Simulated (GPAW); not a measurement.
**The (100) face of bcc Na (8-atom slab): surface electronic structure**

How far below the vacuum do the levels of the (100) face of bcc Na (8-atom slab) lie, and where along the normal do they sit?

Program: GPAW 26.7.0. Level of theory: DFT, PBEsol, PAW datasets of GPAW, plane waves, scalar-relativistic. Results are calculated unless marked as measured.

The database entry behind the starting cell differs from later determinations by our own check (0.1 to 0.3 % short, probably kX units), so it need not match the best structure at ambient conditions.

**1. Starting point**

Symmetry: Im-3m, No. 229, cubic system. Conventional cell: a = 4.282 Å, b = 4.282 Å, c = 4.282 Å, α = 90.00°, β = 90.00°, γ = 90.00°. Nearest to Na lie 8 Na at 3.71 Å.

Structure file:

```cif
data_structure
_symmetry_space_group_name_H-M 'P 1'
_symmetry_Int_Tables_number 1
_cell_length_a 3.7083
_cell_length_b 3.7083
_cell_length_c 3.7083
_cell_angle_alpha 109.471
_cell_angle_beta 109.471
_cell_angle_gamma 109.471
_cell_volume 39.26
loop_
_atom_site_label
_atom_site_type_symbol
_atom_site_fract_x
_atom_site_fract_y
_atom_site_fract_z
_atom_site_occupancy
Na1 Na 0.00000 0.00000 0.00000 1
```

**2. The crystal that the slab is cut from**

The crystal itself, as given and without relaxation, is the reference for what the surface changes.

The input, run.py:

```python
import json
import numpy as np
from ase import Atoms
from ase.parallel import paropen
from gpaw import GPAW, PW, FermiDirac, Mixer, MixerDif, setup_paths

setup_paths.insert(0, '.')
atoms = Atoms(['Na'],
              cell=[[-2.141, 2.141, 2.141], [2.141, -2.141, 2.141], [2.141, 2.141, -2.141]],
              scaled_positions=[[0.0, 0.0, 0.0]],
              pbc=(True, True, True))
params = dict(mode=PW(420),
              xc='PBEsol',
              kpts={'size': (8, 8, 8), 'gamma': True},
              occupations=FermiDirac(0.05),
              nbands=-4,
              maxiter=200,
              txt='gs.txt')
atoms.calc = calc = GPAW(**params)
atoms.get_potential_energy()
ef = calc.get_fermi_level()
nk, ns = len(calc.get_ibz_k_points()), calc.get_number_of_spins()
out = dict(free=atoms.get_potential_energy(force_consistent=True), ef=ef, nel=calc.get_number_of_electrons(), cell=atoms.cell[:], frac=atoms.get_scaled_positions(wrap=False),
           eig=[[calc.get_eigenvalues(k, s) for k in range(nk)] for s in range(ns)], forces=atoms.get_forces(apply_constraint=False))
with paropen('out.json', 'w') as f:
    json.dump(out, f, default=lambda a: a.tolist())
```

Started as:

```bash
$ gpaw-setup -f PBEsol Na > setup.log
$ OMP_NUM_THREADS=1 mpirun -n 4 gpaw python run.py > run.log
```

Output:

```text
__  _  _
 | _ |_)|_||  |
 |__||  | ||/\| - 26.7.0

units:  Angstrom and eV
cores:  4
OpenMP: True

Versions:

Paths:

Git-hashes:

OMP_NUM_THREADS: 1

Environment variables:
  GPAW_CPUPY:          False
  GPAW_DEBUG:          False
  GPAW_MPI_BACKEND:    cgpaw
  GPAW_MPI_OPTIONS:    None
  GPAW_NO_C_EXTENSION: False
  GPAW_NO_GPU_MPI:     False
  GPAW_TRACE:          False
  GPAW_USE_GPUS:       False

Input parameters:
  mode=PW(ecut=420.0),
  kpts=MonkhorstPack(size=(8, 8, 8), gamma=True),
  maxiter=200,
  nbands=-4,
  occupations=Occupations(name='fermi-dirac', width=0.05, fixmagmom=False),
  xc=XC(name='PBEsol')

Diagonalizing LCAO Hamiltonian
Converting LCAO to pw mode

       Na

Atoms  # Å, Bohr magnetons
|   | symbol |        x |        y |        z |    initial magnetic moments |
|---|--------|----------|----------|----------|-----------------------------|
| 0 |     Na | 0.000000 | 0.000000 | 0.000000 | ( 0.0000,  0.0000,  0.0000) |

Unit cell  # Å
| periodic |         x |         y |         z |  lengths |     angles |
|----------|-----------|-----------|-----------|----------|------------|
|      yes | -2.141000 |  2.141000 |  2.141000 | 3.708321 | 109.471221 |
|      yes |  2.141000 | -2.141000 |  2.141000 | 3.708321 | 109.471221 |
|      yes |  2.141000 |  2.141000 | -2.141000 | 3.708321 | 109.471221 |

Number of symmetries: 48
Symmetry operations  # r_c * U_cc + t_c -> r_c
|    | kind |            matrix            |
|----|------|------------------------------|
|  0 |  σ   |  1, 1, 1,  0, 0,-1,  0,-1, 0 |
|  1 |  C4  |  1, 1, 1,  0, 0,-1, -1, 0, 0 |
|  2 |  C2  |  1, 1, 1,  0,-1, 0,  0, 0,-1 |
|  3 |  S6  |  1, 1, 1,  0,-1, 0, -1, 0, 0 |
|  4 |  S6  |  1, 1, 1, -1, 0, 0,  0, 0,-1 |
|  5 |  C4  |  1, 1, 1, -1, 0, 0,  0,-1, 0 |
|  6 |  E   |  1, 0, 0,  0, 1, 0,  0, 0, 1 |
|  7 |  σ   |  1, 0, 0,  0, 1, 0, -1,-1,-1 |
|  8 |  σ   |  1, 0, 0,  0, 0, 1,  0, 1, 0 |
|  9 |  C3  |  1, 0, 0,  0, 0, 1, -1,-1,-1 |
| 10 |  C3  |  1, 0, 0, -1,-1,-1,  0, 1, 0 |
| 11 |  σ   |  1, 0, 0, -1,-1,-1,  0, 0, 1 |
| 12 |  σ   |  0, 1, 0,  1, 0, 0,  0, 0, 1 |
| 13 |  C2  |  0, 1, 0,  1, 0, 0, -1,-1,-1 |
| 14 |  C3  |  0, 1, 0,  0, 0, 1,  1, 0, 0 |
| 15 |  S4  |  0, 1, 0,  0, 0, 1, -1,-1,-1 |
| 16 |  S4  |  0, 1, 0, -1,-1,-1,  1, 0, 0 |
| 17 |  C3  |  0, 1, 0, -1,-1,-1,  0, 0, 1 |
| 18 |  C3  |  0, 0, 1,  1, 0, 0,  0, 1, 0 |
| 19 |  S4  |  0, 0, 1,  1, 0, 0, -1,-1,-1 |
| 20 |  σ   |  0, 0, 1,  0, 1, 0,  1, 0, 0 |
| 21 |  C3  |  0, 0, 1,  0, 1, 0, -1,-1,-1 |
| 22 |  C2  |  0, 0, 1, -1,-1,-1,  1, 0, 0 |
| 23 |  S4  |  0, 0, 1, -1,-1,-1,  0, 1, 0 |
| 24 |  C4  |  0, 0,-1,  1, 1, 1,  0,-1, 0 |
| 25 |  σ   |  0, 0,-1,  1, 1, 1, -1, 0, 0 |
| 26 |  S6  |  0, 0,-1,  0,-1, 0,  1, 1, 1 |
| 27 |  C2  |  0, 0,-1,  0,-1, 0, -1, 0, 0 |
| 28 |  C4  |  0, 0,-1, -1, 0, 0,  1, 1, 1 |
| 29 |  S6  |  0, 0,-1, -1, 0, 0,  0,-1, 0 |
| 30 |  S6  |  0,-1, 0,  1, 1, 1,  0, 0,-1 |
| 31 |  C4  |  0,-1, 0,  1, 1, 1, -1, 0, 0 |
| 32 |  C4  |  0,-1, 0,  0, 0,-1,  1, 1, 1 |
| 33 |  S6  |  0,-1, 0,  0, 0,-1, -1, 0, 0 |
| 34 |  σ   |  0,-1, 0, -1, 0, 0,  1, 1, 1 |
| 35 |  C2  |  0,-1, 0, -1, 0, 0,  0, 0,-1 |
| 36 |  C2  | -1, 0, 0,  1, 1, 1,  0, 0,-1 |
| 37 |  S6  | -1, 0, 0,  1, 1, 1,  0,-1, 0 |
| 38 |  S6  | -1, 0, 0,  0, 0,-1,  1, 1, 1 |
| 39 |  C2  | -1, 0, 0,  0, 0,-1,  0,-1, 0 |
| 40 |  C2  | -1, 0, 0,  0,-1, 0,  1, 1, 1 |
| 41 |  i   | -1, 0, 0,  0,-1, 0,  0, 0,-1 |
| 42 |  S4  | -1,-1,-1,  1, 0, 0,  0, 1, 0 |
| 43 |  C3  | -1,-1,-1,  1, 0, 0,  0, 0, 1 |
| 44 |  C3  | -1,-1,-1,  0, 1, 0,  1, 0, 0 |
| 45 |  σ   | -1,-1,-1,  0, 1, 0,  0, 0, 1 |
| 46 |  S4  | -1,-1,-1,  0, 0, 1,  1, 0, 0 |
| 47 |  C2  | -1,-1,-1,  0, 0, 1,  0, 1, 0 |

BZ-sampling:
  Number of BZ points: 512
  Number of IBZ points: 29

  Monkhorst-Pack size: [8, 8, 8]
  Monkhorst-Pack shift: [0.0625, 0.0625, 0.0625]

K-points  # in reciprocal-cell coordinates
|     |                                coordinates |     weight |
|-----|--------------------------------------------|------------|
|   0 | (  0.00000000,   0.00000000,   0.00000000) | 0.00195312 |
|   1 | (  0.12500000,   0.00000000,   0.00000000) | 0.02343750 |
|   2 | (  0.12500000,   0.12500000,  -0.12500000) | 0.01171875 |
|   3 | (  0.25000000,   0.00000000,  -0.12500000) | 0.04687500 |
|   4 | (  0.25000000,   0.00000000,   0.00000000) | 0.02343750 |
|   5 | (  0.25000000,   0.12500000,  -0.12500000) | 0.04687500 |
|   6 | (  0.25000000,   0.25000000,  -0.25000000) | 0.01171875 |
|   7 | (  0.25000000,   0.25000000,   0.25000000) | 0.00390625 |
|   8 | (  0.37500000,  -0.12500000,  -0.12500000) | 0.01562500 |
|   9 | (  0.37500000,   0.00000000,  -0.12500000) | 0.09375000 |
| ... |                                            |            |
|  28 | (  0.50000000,   0.50000000,   0.50000000) | 0.00195312 |

Plane wave coefficients: 784
Cutoff: 420.0 eV

Spin-components: 1 (collinear spins)
Bands:           7
Projectors:      5
Spin-degeneracy: 2
Datatype:        complex128

  Storage: CPU
  Wave functions: 2_491_216 bytes (622_804 per core)
  Projectors: 5_338_320 bytes (1_334_580 per core)

Parallelization:
  kpt:    4
  domain: 1
  band:   1

Density:
  Valence electrons: 7.0
  Components: 1
  Grid points: [18 18 18]
  Charge: 0.0  # |e|

Potential:
  Grid points: [18 18 18]

species:
  Na:
    name:    Sodium
    Z:       11.0
    valence: 7
    core:    4
    charge:  0.0  # [|e|]
    compensation charges:
      type: gauss
      rc: 0.37  # [Å]
      lmax: 2
    cutoffs:
      filter: 2.17  # [Å]
      core: 2.59  # [Å]
    projectors
    | kind |    occ | energy [eV] | rcut [Å] |
    |------|--------|-------------|----------|
    |   3s |  1.000 |      -2.705 |    1.201 |
    |   2p |  6.000 |     -28.654 |    1.217 |
    |   3p |  0.000 |      -0.730 |    1.217 |
    |    s |        |      24.506 |    1.201 |
    |    d |        |       0.000 |    1.238 |

    Using partial waves for Na as LCAO basis

Reference energy: -4407.982521  # eV

eigensolver:
  PPCG
  Converge bands: occupied
  niter=2

density mixing:
  MSR1-Mixer
  Pratt-step length: 0.05
  Maximum mixing coefficient: 0.75
  Old densities: 10
  SVD Regularization: 0.005
  Good broyden scale: 1.0
  Trust region scale: 1.0
  Backstep threshold: 4.0
  History deletion threshold: 6.0
  Fourier metric: weight=20.0, sigma=0.015

occupation numbers:
  Fermi-Dirac:
    width: 0.0500  # eV

poisson solver:
  ecut: 3360.0  # eV

xc functional:
  name: PBEsol with 2 nearest neighbor stencil

Initialization done in: 2.371 s

convergence criteria:
- Maximum [total energy] change in last 3 cyles: 0.0005 eV / valence electron
- Maximum integral of absolute [dens]ity change: 0.0001 electrons / valence electron
- Maximum integral of absolute [eigenst]ate change: 4e-08 eV^2 / valence electron
maximum number of iterations: 200

SCF iterations
|iter     |     time |      energy | eigst |  dens |
|---------|----------|-------------|-------|-------|
|iter:   1|       0s |   -1.403692 | -0.60 |       |
|iter:   2|       1s |   -1.402877 | -3.30 | -1.68 |
|iter:   3|       1s |   -1.396523 | -3.39 | -1.70 |
|iter:   4|       1s |   -1.396284 | -3.85 | -2.19 |
|iter:   5|       1s |   -1.396273c| -5.29 | -3.11 |
|iter:   6|       2s |   -1.396273c| -6.67 | -3.92 |
|iter:   7|       2s |   -1.396273c| -7.62c| -4.31c|

Converged in 7 steps
SCF loop duration: 1.538 s (0.220 s/step)
Energy contributions relative to reference atoms: (reference = -4407.982521)

Energy contributions:
  Kinetic:           1.051708
  Coulomb:          -0.943818
  Zero:             -0.034025
  External:          0.000000
  Xc:               -1.467141
  Entropy:          -0.005991
  Spinorbit:         0.000000
  ----------------------------
  Free energy:      -1.399268
  Extrapolated:     -1.396273

dipole moment: (-2.007787, -2.007787, -2.007787)  # |e|*Ang

Fermi level: 0.164
Eigenvalues  # (at kpt = [0.000, 0.000, 0.000])
| band index |      eig [eV] | occ [0-2] |
|------------|---------------|-----------|
|          0 |       -24.788 |     2.000 |
|          1 |       -24.788 |     2.000 |
|          2 |       -24.788 |     2.000 |
|          3 |        -3.063 |     2.000 |
|          4 |        13.288 |     0.000 |
|          5 |        13.288 |     0.000 |
|          6 |        13.288 |     0.000 |

No gap
No difference between direct/indirect transitions

Forces  # eV/Ang
|       x |       y |       z |
|---------|---------|---------|
| 0.00000 | 0.00000 | 0.00000 |  # Na   0

Force computation time: 0.017  # s
```

The job ended after 6.2 s (4 MPI ranks of Intel Xeon Platinum 8259CL at 2.50GHz (Skylake/Cascade Lake), shared host; 24 s of CPU time).

This step gave:

```yaml
free_energy: -1.399 eV
fermi_energy: 0.1644 eV
```

(Continued in part 2 of 5.)

[Logs are printed without paths, hosts, clocks, repeated set-up lines and the standing remarks that a program may print on its own settings, such as how far it seeks lower states.]

[Hosts, paths, dates, database ids (printed as entryN), source tags and the programs' standing remarks are cut or masked in the printed files.]

[Maps of the electrostatic potential energy from the unnamed code leave out the sawtooth potential of an applied field or a dipole correction, so their vacuum need not be flat; work functions include it.]
